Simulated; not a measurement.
**Polarisability and absorbance of two-dimensional SiS2 (model structure)**

A sheet has no bulk dielectric constant, so the results for SiS2 (model structure) are given per area. The structure is a model built here, which may or may not match a known phase.

Calculated with an electronic-structure code; DFT, PBE, plane-wave PAW, default files, scalar-relativistic, independent-particle optical response without local fields.

**1. The structure**

The cell holds 3 atoms: 2 S and 1 Si. Cell: a = 3.410 Å, b = 3.410 Å, c = 29.222 Å, α = 90.0°, β = 90.0°, γ = 120.0°. All Sn replaced by Si in a single layer of SnS2. Vacuum lies along c. The height across the vacuum is the one that the program set for its solve, not the one typed.

**2. Relaxation**

Spectra hang on bond lengths, so the cell is first brought to its minimum.

This step: DFT, PBE, plane-wave PAW, default files, scalar-relativistic, relaxation.

The input, input.yaml:

```yaml
crystal:
  lattice:
    - [3.41042756, 0.0, 0.0]
    - [-1.70521378, 2.95351691, 0.0]
    - [0.0, 0.0, 18.92206428]
  atoms:
    - { symbol: S, position: [0.66666667, 0.33333333, 0.57163787] }
    - { symbol: S, position: [0.33333333, 0.66666667, 0.42836213] }
    - { symbol: Si, position: [0.0, 0.0, 0.49999146] }
  periodic: [true, true, false]
kpoints:
  mp_grid: { grid: [9, 9, 1] }
scf:
  occupations: { method: fermi_dirac, width: 0.05 }
hamiltonian:
  xc: pbe
  pseudopotentials: { kind: paw }
output:
  forces: true
  stress: true
relax:
  f_tol: 0.02
  max_steps: 50
  cell: {}
```

The run is started by

```
dft run input.yaml --threads 4 --pin off --max-ram 8192MiB --backend cpu --events-out ev --progress --plain --runs-dir out
```

Numbers of over 12 decimals in the logs are rounded to 6 here.

Output:

```text
Warning: crystal.periodic: the lattice vector that does not repeat stood 0.000° off the slab's normal, 18.922 Å along it as the deck builds it. The run solves the slab on a vector along the normal, 29.222 Å long, with every atom where it was (on the deck's vector they left 16.21 Å outside them, and the widest stretch free of ions among them is 1.36 Å). A fractional position that the run reports is one of the run's ce [...]
Warning: the atoms were moved onto the symmetric positions of the space group found under crystal.symmetry.tolerance 1.0e-5 (fractional; no operation is sought that the atoms, as they stand in a round, miss by more than twice it, and no atom is moved by as much as it), and the run uses the moved positions. Before a round's move an operation carried an atom to 2.15e-4 Å from where it should land, the largest such dist [...]
crystal.periodic: the lattice vector that does not repeat stood 0.000° off the slab's normal, 18.922 Å along it as the deck builds it. The run solves the slab on a vector along the normal, 29.222 Å long, with every atom where it was (on the deck's vector they left 16.21 Å outside them, and the widest stretch free of ions among them is 1.36 Å). A fractional position that the run reports is one of the run's cell, which [...]
Engine: dft, x86_64-unknown-linux-gnu
Pseudopotentials: kind: paw
Pseudopotential: S, paw, valence charge 6, recommended cutoff 420 eV (normal), S.paw
Pseudopotential: Si, paw, valence charge 4, recommended cutoff 420 eV (normal), Si.paw
Functional definition: PBE
  parameter kappa = 0.804
  parameter beta = 0.066725
  exchange = pbe_x(kappa = kappa, mu = beta*pi^2/3)
  correlation = pbe_c(beta = beta)
Crystal: 3 atoms, lattice volume = 294.348 Å³
Basis set: ecut = 420 eV, 5749 PW (Γ), exchange–correlation on 48×48×400 points (8 copies of the dense FFT grid, shifted against one another)
Bands: 12, of which v1, the nominal top of the filled ones, is band 8 counted from 1 (7 counted from 0)
Symmetry: 12 space group operations
Space group: P-3m1 (ITA 164), of the structure as read, at distance tolerance 6.7e-5 Å
k-points: 12 of 81
Non-local potential: S, projectors of the file, l = 0: 2, l = 1: 2, l = 2: 2
Non-local potential: Si, projectors of the file, l = 0: 2, l = 1: 2, l = 2: 2
PAW form: soft (Blöchl's): semilocal exchange-correlation on the pseudo side does not see the compensation charge
PAW one-centre angular grid: S, 110 points (default); XC on 64 Gauss nodes
PAW one-centre angular grid: Si, 110 points (default); XC on 64 Gauss nodes
Initial density: superposition of atomic densities (neutral atoms: chi_scale 0, normalization atom), corrected by the library's trained network
Initial wavefunctions: pseudopotential atomic-orbital guess
Functional: x = pbe(κ = 0.804, μ = 0.219515), c = pbe(β = 0.066725)
SCF iter   1: F=—  HF=-2441.471116 eV  |F-HF|=—  |Δ(HF+E_count)|=         —  Δρ=9.86e-4  dr2=3.69e-3  ethr=1.77e-3  ⟨swp⟩=13.8  Hψ=1749  notcnv=0
preconditioner: auto → none  [insulator: Δε(μ)=1.411 eV  Ē_g=10.303 eV  σ=0.050 eV  W_gap=1.00  n_scr=14 (ndim 8)  ℏωp=8.7 eV  f_vac=0.764  D(μ)=0.00/eV (n_scr^D=0)  ε∞_Penn≈1.7]
SCF iter   2: F=—  HF=-2441.470559 eV  |F-HF|=—  |Δ(HF+E_count)|=   5.57e-4  Δρ=4.60e-4  dr2=5.18e-4  ethr=2.31e-5  ⟨swp⟩=3.5  Hψ=476  notcnv=0
SCF iter   3: F=—  HF=-2441.471177 eV  |F-HF|=—  |Δ(HF+E_count)|=   6.18e-4  Δρ=2.11e-4  dr2=2.46e-4  ethr=3.24e-6  ⟨swp⟩=2.8  Hψ=283  notcnv=0
SCF iter   4: F=—  HF=-2441.471381 eV  |F-HF|=—  |Δ(HF+E_count)|=   2.03e-4  Δρ=9.89e-5  dr2=3.04e-5  ethr=1.54e-6  ⟨swp⟩=2.8  Hψ=262  notcnv=0
SCF iter   5: F=—  HF=-2441.471349 eV  |F-HF|=—  |Δ(HF+E_count)|=   3.19e-5  Δρ=2.36e-5  dr2=1.02e-6  ethr=1.90e-7  ⟨swp⟩=3.2  Hψ=284  notcnv=0
SCF iter   6: F=-2441.471353 eV  HF=-2441.471353 eV  |F-HF|=3.11e-8  |Δ(HF+E_count)|=   4.86e-6  Δρ=2.88e-6  dr2=1.32e-8  ethr=6.25e-10  ⟨swp⟩=5.3  Hψ=878  notcnv=0
SCF 1 converged in 6 iterations: F = -2441.471353 eV  dr2 = 1.32e-8
  greatest PAW one-centre occupation: 0.866 electrons in one spin orbital (limit 2), on the S atom at site 1 (counted from 0), in its partial waves of l = 0
relax step   1: F+E_penalty+E_count = -2441.47135348 eV  Δ(F+E_penalty+E_count) = +0.000e0 eV  max|allowed force component| = 7.562e-1 eV/Å  Δτ_max = 0.0000 Å  P = -4.707 N/m  Ω = 294.348 Å³  fix = [c, alpha, beta]  reactions: c -0.000 N/m  (6 SCF iters, dr2 threshold 1.00e-7 eV, accepted)
Crystal: 3 atoms, lattice volume = 283.427 Å³
Basis set: ecut = 420 eV, 5593 PW (Γ), exchange–correlation on 48×48×400 points (8 copies of the dense FFT grid, shifted against one another)
Initial density: handed on by an earlier stage of this run
Initial wavefunctions: those handed on with the density
iter 1 solved again at ethr=6.66e-5 eV; its pass at ethr=3.10e-3 eV (dr2=1.07e-2 eV) is discarded
SCF iter   1: F=—  HF=-2441.582436 eV  |F-HF|=—  |Δ(HF+E_count)|=         —  Δρ=1.49e-3  dr2=1.25e-2  ethr=6.66e-5  ⟨swp⟩=3.2  Hψ=1691  notcnv=0
preconditioner: auto → none  [insulator: Δε(μ)=1.507 eV  Ē_g=10.645 eV  σ=0.050 eV  W_gap=1.00  n_scr=14 (ndim 8)  ℏωp=8.8 eV  f_vac=0.764  D(μ)=0.00/eV (n_scr^D=0)  ε∞_Penn≈1.7]
SCF iter   2: F=—  HF=-2441.580593 eV  |F-HF|=—  |Δ(HF+E_count)|=   1.84e-3  Δρ=8.05e-4  dr2=5.56e-3  ethr=6.66e-5  ⟨swp⟩=3.2  Hψ=294  notcnv=0
SCF iter   3: F=—  HF=-2441.579351 eV  |F-HF|=—  |Δ(HF+E_count)|=   1.24e-3  Δρ=4.25e-4  dr2=4.50e-4  ethr=3.48e-5  ⟨swp⟩=3.1  Hψ=251  notcnv=0
SCF iter   4: F=—  HF=-2441.579304 eV  |F-HF|=—  |Δ(HF+E_count)|=   4.62e-5  Δρ=1.19e-4  dr2=2.32e-5  ethr=2.81e-6  ⟨swp⟩=3.0  Hψ=274  notcnv=0
SCF iter   5: F=—  HF=-2441.579203 eV  |F-HF|=—  |Δ(HF+E_count)|=   1.01e-4  Δρ=2.14e-5  dr2=7.23e-7  ethr=1.45e-7  ⟨swp⟩=2.3  Hψ=245  notcnv=0
SCF iter   6: F=-2441.579204 eV  HF=-2441.579204 eV  |F-HF|=4.87e-9  |Δ(HF+E_count)|=   5.38e-7  Δρ=4.95e-6  dr2=3.73e-8  ethr=1.87e-9  ⟨swp⟩=7.2  Hψ=746  notcnv=0
SCF 2 converged in 6 iterations: F = -2441.579204 eV  dr2 = 3.73e-8
relax step   2: F+E_penalty+E_count = -2441.57920363 eV  Δ(F+E_penalty+E_count) = -1.079e-1 eV  max|allowed force component| = 2.082e-1 eV/Å  Δτ_max = 0.0281 Å  P = -2.034 N/m  Ω = 283.427 Å³  energy of the carried Pulay correction = +1.395e-4 eV  fix = [c, alpha, beta]  reactions: c -0.000 N/m  (6 SCF iters, dr2 threshold 3.00e-7 eV, accepted)
Crystal: 3 atoms, lattice volume = 272.354 Å³
Basis set: ecut = 420 eV, 5413 PW (Γ), exchange–correlation on 48×48×400 points (8 copies of the dense FFT grid, shifted against one another)
iter 1 solved again at ethr=5.19e-5 eV; its pass at ethr=3.10e-3 eV (dr2=8.30e-3 eV) is discarded
SCF iter   1: F=—  HF=-2441.596267 eV  |F-HF|=—  |Δ(HF+E_count)|=         —  Δρ=1.16e-3  dr2=8.90e-3  ethr=5.19e-5  ⟨swp⟩=3.6  Hψ=1698  notcnv=0
preconditioner: auto → none  [insulator: Δε(μ)=1.458 eV  Ē_g=10.852 eV  σ=0.050 eV  W_gap=1.00  n_scr=14 (ndim 8)  ℏωp=9.0 eV  f_vac=0.763  D(μ)=0.00/eV (n_scr^D=0)  ε∞_Penn≈1.7]
SCF iter   2: F=—  HF=-2441.594634 eV  |F-HF|=—  |Δ(HF+E_count)|=   1.63e-3  Δρ=7.01e-4  dr2=4.05e-3  ethr=5.19e-5  ⟨swp⟩=2.8  Hψ=277  notcnv=0
SCF iter   3: F=—  HF=-2441.593746 eV  |F-HF|=—  |Δ(HF+E_count)|=   8.88e-4  Δρ=3.09e-4  dr2=3.12e-4  ethr=2.53e-5  ⟨swp⟩=3.2  Hψ=269  notcnv=0
SCF iter   4: F=—  HF=-2441.593690 eV  |F-HF|=—  |Δ(HF+E_count)|=   5.55e-5  Δρ=9.61e-5  dr2=1.58e-5  ethr=1.95e-6  ⟨swp⟩=2.9  Hψ=281  notcnv=0
SCF iter   5: F=—  HF=-2441.593612 eV  |F-HF|=—  |Δ(HF+E_count)|=   7.81e-5  Δρ=2.23e-5  dr2=8.39e-7  ethr=9.89e-8  ⟨swp⟩=2.8  Hψ=256  notcnv=0
SCF iter   6: F=-2441.593613 eV  HF=-2441.593613 eV  |F-HF|=9.95e-9  |Δ(HF+E_count)|=   5.61e-7  Δρ=4.07e-6  dr2=2.39e-8  ethr=1.87e-9  ⟨swp⟩=7.6  Hψ=754  notcnv=0
SCF 3 converged in 6 iterations: F = -2441.593613 eV  dr2 = 2.39e-8
  greatest PAW one-centre occupation: 0.867 electrons in one spin orbital (limit 2), on the S atom at site 1 (counted from 0), in its partial waves of l = 0
relax step   3: F+E_penalty+E_count = -2441.59361292 eV  Δ(F+E_penalty+E_count) = -1.441e-2 eV  max|allowed force component| = 9.561e-2 eV/Å  Δτ_max = 0.0066 Å  P = +0.757 N/m  Ω = 272.354 Å³  energy of the carried Pulay correction = +2.865e-4 eV  fix = [c, alpha, beta]  reactions: c +0.000 N/m  (6 SCF iters, dr2 threshold 3.00e-7 eV, accepted)
[...]
relax step   4: F+E_penalty+E_count = -2441.59687773 eV  Δ(F+E_penalty+E_count) = -3.265e-3 eV  max|allowed force component| = 7.392e-2 eV/Å  Δτ_max = 0.0157 Å  P = +0.005 N/m  Ω = 276.094 Å³  energy of the carried Pulay correction = +2.362e-4 eV  fix = [c, alpha, beta]  reactions: c +0.000 N/m  (5 SCF iters, dr2 threshold 3.00e-7 eV, accepted)
[...]
relax step   5: F+E_penalty+E_count = -2441.59726524 eV  Δ(F+E_penalty+E_count) = -3.875e-4 eV  max|allowed force component| = 1.326e-3 eV/Å  Δτ_max = 0.0051 Å  P = +0.003 N/m  Ω = 275.732 Å³  energy of the carried Pulay correction = +2.410e-4 eV  fix = [c, alpha, beta]  reactions: c +0.000 N/m  (4 SCF iters, dr2 threshold 3.00e-7 eV, accepted)
Initial wavefunctions: pseudopotential atomic-orbital guess (no wavefunctions were taken with the density)
iter 1 solved again at ethr=7.56e-7 eV; its pass at ethr=3.10e-3 eV (dr2=1.21e-4 eV) is discarded
SCF iter   1: F=—  HF=-2441.597168 eV  |F-HF|=—  |Δ(HF+E_count)|=         —  Δρ=1.47e-5  dr2=1.58e-7  ethr=7.56e-7  ⟨swp⟩=4.9  Hψ=2458  notcnv=0
eigensolver tolerance schedule: the retry pair's looser diagonalisation over-reported the residual by 764.12 of it (diagonalisation noise at 0.23 of the residual, at the tolerance the schedule requests for it); recorded, not acted on — ethr = c·dr2/N_el stays at c = 1.0e-1
preconditioner: auto → none  [insulator: Δε(μ)=1.495 eV  Ē_g=10.806 eV  σ=0.050 eV  W_gap=1.00  n_scr=14 (ndim 8)  ℏωp=8.9 eV  f_vac=0.765  D(μ)=0.00/eV (n_scr^D=0)  ε∞_Penn≈1.7]
SCF iter   2: F=—  HF=-2441.597080 eV  |F-HF|=—  |Δ(HF+E_count)|=   8.85e-5  Δρ=7.15e-6  dr2=5.23e-8  ethr=9.88e-10  ⟨swp⟩=4.2  Hψ=416  notcnv=0
SCF iter   3: F=—  HF=-2441.597080 eV  |F-HF|=—  |Δ(HF+E_count)|=   6.96e-8  Δρ=3.34e-6  dr2=3.31e-8  ethr=3.27e-10  ⟨swp⟩=2.8  Hψ=261  notcnv=0
SCF iter   4: F=—  HF=-2441.597080 eV  |F-HF|=—  |Δ(HF+E_count)|=   6.21e-9  Δρ=4.83e-7  dr2=4.72e-10  ethr=2.07e-10  ⟨swp⟩=2.7  Hψ=249  notcnv=0
SCF iter   5: F=—  HF=-2441.597080 eV  |F-HF|=—  |Δ(HF+E_count)|=  1.51e-10  Δρ=1.60e-7  dr2=5.24e-11  ethr=2.95e-12  ⟨swp⟩=3.6  Hψ=344  notcnv=0
SCF iter   6: F=-2441.597080 eV  HF=-2441.597080 eV  |F-HF|=5.00e-12  |Δ(HF+E_count)|=  2.09e-11  Δρ=3.08e-8  dr2=4.14e-12  ethr=1.00e-12  ⟨swp⟩=9.2  Hψ=940  notcnv=0
SCF 6 converged in 6 iterations: F = -2441.597080 eV  dr2 = 4.14e-12
relax step   6: F+E_penalty+E_count = -2441.59707984 eV  Δ(F+E_penalty+E_count) = +1.854e-4 eV  max|allowed force component| = 1.441e-3 eV/Å  Δτ_max = 0.0000 Å  P = +0.001 N/m  Ω = 275.732 Å³  fix = [c, alpha, beta]  reactions: c +0.000 N/m  stress off target by 8.20e-4 N/m on what of the cell is left free  SCF on the basis re-selected at this cell (its energy is not comparable with the rows above)  (6 SCF iters)
basis re-selected at this cell: Δ(F+E_penalty+E_count) = +1.854e-4 eV, ΔP = -0.003 N/m vs the last step (what re-selecting the basis moved, of the pressure what is left beyond the Pulay correction that the steps carried, after the strain that the cell walked since its last selection, with what the two solves' SCF thresholds leave and, on support functions, any second-order correction that the steps lacked; it is no m [...]
SCF converged after 6 iterations
Free energy (F): -2441.597080 eV
Harris-Foulkes:  -2441.597080 eV  (|F-HF|=5.00e-12)
Internal energy: -2441.597080 eV  (E = F + TS)
E sigma→0 (E₀):  -2441.597080 eV
Entropy (-TS):   -0.000000 eV (-0.000 meV/atom)
Fermi energy:    -5.738023 eV
--- Per-component energies (eV) ---
  E_band       = -191.142724
  E_kinetic    = 258.500991
  E_local      = -14544.645209  (includes V_loc(G=0)·N_el)
  E_nonlocal   = 80.382251
  E_hartree    = 7125.254791
  E_xc         = -250.753661
  E_vxc        = -223.581643  (∫ρ·V_xc dr)
  E_paw        = -1713.177225  (= ΣΔE_a)
  E_vpaw       = -12.308634  (= ΣTr[D̂ρ^β])
  E_aug_tail   = 0.000008  (compensation charges beyond the density's cutoff)
  E_ewald      = 6602.840973
  E_smearing   = -0.000000  (= −TS)
  E_closure    = -0.000000  (closes the sum)
  Σ components = -2441.597080   (vs F -2441.597080, Δ=0.00e0)
--- Forces (eV/Å), atoms counted from 1 ---
  atom   1  S      0.00000000    -0.00000000     0.00144108
  atom   2  S      0.00000000     0.00000000    -0.00144108
  atom   3  Si    -0.00000000     0.00000000     0.00000000
  max |Σ_I F_I| component: 3.70e-17 eV/Å
--- 2D stress c σ (N/m, compression-positive) ---
        0.000820      -0.000000       0.000000
        0.000000       0.000820       0.000000
        0.000000       0.000000       0.000000
  P = ½ c Tr σ = 0.0008 N/m
--- Relaxed structure (5 steps of the walk, 5 accepted, 1 SCFs on fresh bases) ---
  F+E_penalty+E_count = -2441.59707984 eV   max|allowed force component| = 1.441e-3 eV/Å   (the final SCF, on the basis selected at the relaxed cell)
  cell:  # Å, volume = 275.7324 Å³
    - [3.300826, 0.0, 0.0]
    - [-1.650413, 2.858599, 0.0]
    - [0.0, 0.0, 29.222146]
  atoms:
    - { symbol: S, position: [0.666667, 0.333333, 0.369049] }
    - { symbol: S, position: [0.333333, 0.666667, 0.278472] }
    - { symbol: Si, position: [0, 0, 0.323761] }
```

Wall time 3.5 s (4 threads of Intel Xeon Platinum 8559C (Emerald Rapids), shared host); peak memory 0.57 GiB.

With the open boundary the program solves in a cell lengthened to 29.2 Å along the normal; volumes below are of that cell.

Relaxation path:

```tsv
step	energy less that of the first step (eV)	largest force component (eV/Å)	volume (Å³)
1	0.0000	0.7562	294.35
2	-0.1079	0.2082	283.43
3	-0.1223	0.0956	272.35
4	-0.1255	0.0739	276.09
5	-0.1259	0.0013	275.73
6*	-0.1257	0.0014	275.73
```

Relaxation steps marked * repeat the geometry before them on a plane-wave basis chosen anew for their cell, so energy and pressure can jump there.

The run keeps the 12 symmetry operations that it works with, so distortions that break them were not tested.

```tsv
cell as run	before	after	change
a (Å)	3.410	3.301	-3.2 %
b (Å)	3.410	3.301	-3.2 %
```

The atoms that moved most (Å, along periodic axes as changes of fractional coordinates times the final cell, across vacuum about the mean position):

```tsv
atom	dx	dy	dz	length
S1	0.000	0.000	-0.032	0.032
S2	0.000	0.000	0.032	0.032
```

Final coordinates:

```xyz
3
Lattice="3.3008 0.0000 0.0000 -1.6504 2.8586 0.0000 0.0000 0.0000 29.2221" Properties=species:S:1:pos:R:3
S     1.6504    0.9529   10.7844
S     0.0000    1.9057    8.1375
Si    0.0000    0.0000    9.4610
```

The relaxation ends with a largest force component of 0.0014 eV/Å.

**3. Ground state and bands**

First the ground state: is it a metal or has it a gap?

This step: DFT, PBE, plane-wave PAW, default files, scalar-relativistic, ground state.

The cell differs from the one that the last finished run ended in (c 29.222 → 17.650 Å).

The input, input.yaml:

```yaml
crystal:
  lattice:
    - [3.3008255035, 0.0, 0.0]
    - [-1.6504127518, 2.8585987395, 0.0]
    - [0.0, 0.0, 17.65]
  atoms:
    - { symbol: S, position: [0.6666666667, 0.3333333333, 0.574982084] }
    - { symbol: S, position: [0.3333333333, 0.6666666667, 0.425017916] }
    - { symbol: Si, position: [0.0, 0.0, 0.5] }
kpoints:
  mp_grid: { grid: [9, 9, 1] }
  band_path:
    path:
      - [0.0, 0.0, 0.0]
      - [0.5, 0.0, 0.0]
      - [0.33333333, 0.33333333, 0.0]
      - [0.0, 0.0, 0.0]
    npoints: 20
scf:
  occupations: { method: fermi_dirac, width: 0.05 }
  n_extra_bands: 7
hamiltonian:
  xc: pbe
  pseudopotentials: { kind: paw }
output:
  forces: true
  stress: true
  populations: true
  write_bands: true
```

Output:

```text
[...]
Crystal: 3 atoms, lattice volume = 166.541 Å³
Basis set: ecut = 420 eV, 3323 PW (Γ), exchange–correlation on 48×48×240 points (8 copies of the dense FFT grid, shifted against one another)
Bands: 15, of which v1, the nominal top of the filled ones, is band 8 counted from 1 (7 counted from 0)
Symmetry: 12 space group operations
[...]
k-points: 12 of 81
[...]
SCF iter   1: F=—  HF=-2441.597248 eV  |F-HF|=—  |Δ(HF+E_count)|=         —  Δρ=1.36e-3  dr2=3.02e-3  ethr=1.77e-3  ⟨swp⟩=9.8  Hψ=1556  notcnv=0  defer=2
[...]
SCF iter   7: F=-2441.597082 eV  HF=-2441.597082 eV  |F-HF|=1.61e-10  |Δ(HF+E_count)|=   1.31e-7  Δρ=4.37e-7  dr2=2.48e-10  ethr=2.46e-10  ⟨swp⟩=6.6  Hψ=850  notcnv=0
SCF 1 converged in 7 iterations: F = -2441.597082 eV  dr2 = 2.48e-10
[...]
NSCF: frozen V_eff on 61 k-points
SCF converged after 7 iterations
an eigenvalue changed by more than its tolerance at an iteration that met the thresholds in force, so the SCF went on 1 time: the last check found none over its tolerance
Free energy (F): -2441.597082 eV
[...]
Internal energy: -2441.597082 eV  (E = F + TS)
E sigma→0 (E₀):  -2441.597082 eV
Entropy (-TS):   -0.000000 eV (-0.000 meV/atom)
Fermi energy:    -1.624563 eV
[...]
--- Forces (eV/Å), atoms counted from 1 ---
  atom   1  S     -0.00000000    -0.00000000     0.00143830
  atom   2  S     -0.00000000     0.00000000    -0.00143830
  atom   3  Si     0.00000000     0.00000000     0.00000000
  max |Σ_I F_I| component: 5.55e-17 eV/Å
--- Stress (GPa, compression-positive) ---
        0.000472      -0.000000      -0.000000
        0.000000       0.000472      -0.000000
       -0.000000      -0.000000       0.003713
  P = ⅓ Tr σ = 0.0016 GPa (0.016 kbar)
--- Band table (eV; the first three rows and the last of 12) ---
  k-point 0: bands = [... 4 lower, -2.8015, -2.8015, -2.7427, -2.7427, 1.4685, 2.1716, 2.8349, 2.8349, ... 3 higher]
  k-point 1: bands = [... 4 lower, -3.5468, -3.3917, -3.2062, -2.3762, 1.7127, 2.6925, 3.1880, 3.2804, ... 3 higher]
  k-point 2: bands = [... 4 lower, -4.5399, -4.3463, -3.2401, -2.4645, 0.7541, 3.2370, 3.8728, 3.9956, ... 3 higher]
  k-point 11: bands = [... 4 lower, -7.1407, -6.6610, -3.3847, -3.3847, 0.7985, 4.1911, 4.1911, 5.4865, ... 3 higher]
--- Löwdin populations: 3 sites ---
  site symbol       q [e]
     0      S      6.1857
     1      S      6.1857
     2     Si      3.3942
  spilling = 0.014641 (of n_electrons = 16.000000)
```

Elapsed: 1 s, on 4 threads; peak memory 0.47 GiB.

This step gave:

```
free energy                  : -2441.5971 eV
Fermi energy                 : -1.625 eV
gap by band count            : 1.495 eV
electrons                    : 16
symmetry operations          : 12
gap on the path              : 1.397 eV
least direct gap on the path : 1.986 eV
```

There is a gap, 1.40 eV on the path, so no carriers' term is needed.

Electronic bands along the path, in eV, zero at the Fermi level; v1 is the highest filled band, c1 the lowest empty one:

```tsv
point	v4	v3	v2	v1	c1	c2	c3	c4
Γ	-1.18	-1.18	-1.12	-1.12	3.09	3.80	4.46	4.46
halfway	-3.19	-2.90	-1.59	-0.90	2.11	4.82	5.42	5.80
M	-3.69	-3.24	-1.76	-1.33	0.66	4.40	4.65	5.83
halfway	-4.96	-3.73	-1.96	-1.57	2.00	5.22	5.77	5.80
K	-5.52	-5.04	-1.76	-1.76	2.42	5.82	5.82	7.11
halfway	-4.45	-2.43	-2.11	-1.25	2.92	4.86	5.66	6.11
Γ	-1.18	-1.18	-1.12	-1.12	3.09	3.80	4.46	4.46
```

(Continued in part 2 of 2.)

[Logs are printed without paths, hosts, clocks, repeated set-up lines and the standing remarks that a program may print on its own settings, such as how far it seeks lower states.]

[Hosts, paths, dates, database ids (printed as entryN), source tags and the programs' standing remarks are cut or masked in the printed files.]
